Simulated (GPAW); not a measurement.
# Mg2Ge (Fm-3m): G0W0 with GPAW, start to end

Aim: the G0W0 gap of Mg2Ge (Fm-3m) on LDA, step by step.

Main program and level: GPAW 26.7.0; LDA and many-body steps on it, plane waves.

Report form: the programs' logs are mostly left out.

The database entry behind the starting cell differs from later determinations by our own check (0.1 to 0.3 % short, probably kX units), so it need not match the best structure at ambient conditions.

### Step 1. Set-up

The structure is cubic, space group Fm-3m (No. 225). Conventional cell: a = 6.378 Å, b = 6.378 Å, c = 6.378 Å, α = 90.00°, β = 90.00°, γ = 90.00°. Nearest to Mg lie 4 Ge at 2.76 Å. Nearest to Ge lie 8 Mg at 2.76 Å. Farther neighbours are not listed.

Coordinates:

```cif
data_structure
_symmetry_space_group_name_H-M 'P 1'
_symmetry_Int_Tables_number 1
_cell_length_a 4.5099
_cell_length_b 4.5099
_cell_length_c 4.5099
_cell_angle_alpha 60.000
_cell_angle_beta 60.000
_cell_angle_gamma 60.000
_cell_volume 64.86
loop_
_atom_site_label
_atom_site_type_symbol
_atom_site_fract_x
_atom_site_fract_y
_atom_site_fract_z
_atom_site_occupancy
Mg1 Mg 0.25000 0.25000 0.25000 1
Mg2 Mg 0.75000 0.75000 0.75000 1
Ge3 Ge 0.00000 0.00000 0.00000 1
```

The cell and positions come from the Crystallography Open Database and are kept as given unless a step says otherwise.

### Step 2. Ground state

This step: GPAW 26.7.0; DFT, LDA, plane waves, PAW.

The ground-state density comes first.

run.py reads:

```python
import json
import numpy as np
from gpaw.mpi import world
from ase import Atoms
from gpaw import GPAW, PW, FermiDirac

atoms = Atoms(['Mg', 'Mg', 'Ge'],
    cell=[[0.0000000000, 3.1890000000, 3.1890000000],
      [3.1890000000, 0.0000000000, 3.1890000000],
      [3.1890000000, 3.1890000000, 0.0000000000]],
    scaled_positions=[[0.2500000000, 0.2500000000, 0.2500000000],
      [0.7500000000, 0.7500000000, 0.7500000000],
      [0.0000000000, 0.0000000000, 0.0000000000]],
    pbc=(True, True, True))
calc = GPAW(mode=PW(450),
    xc='LDA',
    kpts={'size': (6, 6, 6), 'gamma': True},
    occupations=FermiDirac(0.001),
    nbands=-7,
    convergence={'density': 1e-6, 'bands': -3},
    maxiter=100,
    txt='gs.txt')
atoms.calc = calc
res = {'energy': atoms.get_potential_energy()}
kpts = calc.get_ibz_k_points()
res['kpts'] = kpts
res['eigenvalues'] = [calc.get_eigenvalues(kpt=k) for k in range(len(kpts))]
res['n_electrons'] = calc.get_number_of_electrons()
calc.write('gs.gpw')

if world.rank == 0:
    with open('result.json', 'w') as f:
        json.dump(res, f, default=lambda x: x.tolist())
```

Launch:

```sh
> mpirun -n 4 gpaw python run.py
```

The job ended after 5.2 s (4 MPI ranks of Arm Neoverse V1, shared host; peak memory 0.65 GiB; 21 s of CPU time).

Numbers from this step:

| Property | Result |
| --- | --- |
| total energy | -9.822 eV |
| gap | 0.1141 eV |
| k of the valence top | 0, 0, 0 |
| k of the conduction bottom | 0.5, 0.5, 0 |
| least direct gap | 0.9275 eV |

The gap is indirect, with the least direct gap 0.81 eV higher.

### Step 3. Empty states on the mesh, 4×4×4 mesh, 115 bands

The sums over transitions need many empty states on a uniform mesh; this step solves for them.

run.py reads:

```python
import json
import numpy as np
from gpaw.mpi import world
from gpaw import GPAW

calc = GPAW('gs.gpw').fixed_density(kpts={'size': (4, 4, 4), 'gamma': True},
    parallel={'domain': 1, 'band': 1},
    txt='nscf.txt')
calc.diagonalize_full_hamiltonian(nbands=115)
calc.write('full.gpw', mode='all')
res = {}
kpts = calc.get_ibz_k_points()
res['kpts'] = kpts
res['eigenvalues'] = [calc.get_eigenvalues(kpt=k) for k in range(len(kpts))]
res['n_electrons'] = calc.get_number_of_electrons()

if world.rank == 0:
    with open('result.json', 'w') as f:
        json.dump(res, f, default=lambda x: x.tolist())
```

Launch:

```sh
> mpirun -n 4 gpaw python run.py
```

Elapsed: 10 s, on 4 MPI ranks; peak memory 1.2 GiB.

Numbers from this step:

- gap: 0.1141 eV
- k of the valence top: 0, 0, 0
- k of the conduction bottom: 0.5, 0.5, 0
- least direct gap: 0.9275 eV
- k points computed: 8
- lowest point of the top converged band, above the valence top: 66.4603 eV

On this mesh the gap is 0.114 eV.

### Step 4. Screening and self-energy, 4×4×4 mesh, 105 bands, screening to 80 eV

Now the one-shot GW correction: screening in the RPA, then the self-energy of the levels asked for.

This step: G0W0 on LDA, plane waves, PAW.

run.py reads:

```python
import json
import numpy as np
from gpaw.mpi import world
from gpaw.response.g0w0 import G0W0

gw = G0W0('full.gpw',
    filename='gw',
    kpts=[0, 5],
    bands=(10, 14),
    ecut=80,
    nbands=105,
    integrate_gamma='WS',
    ppa=True)
gw.calculate()
res = {mode: {k: v for k, v in r.items() if k != 'sigma_eskwn'}
       for mode, r in gw.all_results.items()}

if world.rank == 0:
    with open('result.json', 'w') as f:
        json.dump(res, f, default=lambda x: x.tolist())
```

Launch:

```sh
> mpirun -n 4 gpaw python run.py
```

The job ended after 28 s (4 MPI ranks; peak memory 1.1 GiB).

Numbers from this step:

```yaml
g0w0_gap_on_the_points_computed: 0.3264 eV
least_direct_g0w0_gap_on_the_computed_points: 1.686 eV
z_at_the_valence_top: 0.7712
z_at_the_conduction_bottom: 0.7835
starting_gap_on_the_mesh: 0.1141 eV
k_of_the_valence_top: 0, 0, 0
k_of_the_conduction_bottom: 0.5, 0.5, 0
```

The gap on the mesh goes from 0.11 eV to 0.33 eV, a correction of +0.21 eV.

Limits: finite bands, cutoff and mesh; no spin-orbit coupling; coarse k mesh. v1 is the top filled band, c1 the lowest empty one. The levels before and after the correction (eV, zero at the valence-band top of each column):

|  | conduction bottom | valence top |
| --- | --- | --- |
| Kohn-Sham | 0.11 | 0.00 |
| G0W0 | 0.33 | 0.00 |

```csv
,level,energy (eV)
Kohn-Sham,Γ v2-v1,0.000
Kohn-Sham,Γ c1,0.927
Kohn-Sham,Γ c2,2.781
Kohn-Sham,(0.5 0.5 0) v2-v1,-2.015
Kohn-Sham,(0.5 0.5 0) c1,0.114
Kohn-Sham,(0.5 0.5 0) c2,0.456
G0W0,Γ v2-v1,0.000
G0W0,Γ c1,1.686
G0W0,Γ c2,3.123
G0W0,(0.5 0.5 0) v2-v1,-2.179
G0W0,(0.5 0.5 0) c1,0.326
G0W0,(0.5 0.5 0) c2,0.831
```

### Step 5. Where the time went

Times are wall times on 4 MPI ranks of Arm Neoverse V1, shared host, good to a factor of about two.

```
                     step   time  share  memory (GiB)
             ground state  5.2 s   12 %          0.65
 empty states on the mesh   10 s   24 %           1.2
screening and self-energy   28 s   64 %           1.1
```

### Step 6. What came out

```json
{
  "LDA gap": "0.11 eV, indirect",
  "G0W0 gap on the mesh": "0.33 eV",
  "GW settings": "4×4×4 mesh, 105 bands, screening to 80 eV, Godby-Needs plasmon pole",
  "known limits": "not at the basis limit; no spin-orbit coupling; coarse k mesh"
}
```

G0W0 moves the gap on the mesh from 0.11 eV to 0.33 eV (+0.21 eV), with Z of 0.77 and 0.78 at the edges. Only 2 of the mesh's irreducible points were corrected, so a valley elsewhere could overtake. The dearest step here is «screening and self-energy». Bands and cutoff are finite, so the gap is not at the basis limit. The miss can reach some tenths of an eV and take either sign; the mesh is an error of its own. These stock PAW sets were not made for GW; the filled d or f shell of Ge lies in the frozen core, which bears on start and correction. In the G0W0 run levels were corrected at 2 k points alone, so a gap called «on the mesh» is the least over those, and an edge elsewhere would be missed. The 4×4×4 mesh is coarse for this cell, which bears on the long-range parts of exchange and screening. The many-body steps are scalar-relativistic: spin-orbit coupling is not in them.

[Paths, hosts, dates, memory and timing lines, banners, echoed tables and standing remarks are left out of the program output.]

[Logs are printed without paths, hosts, clocks, repeated set-up lines and the standing remarks that a program may print on its own settings, such as how far it seeks lower states.]

[Runs of the session that timed out or met a known fault of the program may be left out.]

[Hosts, paths, dates, database ids (printed as entryN), source tags and the programs' standing remarks are cut or masked in the printed files.]
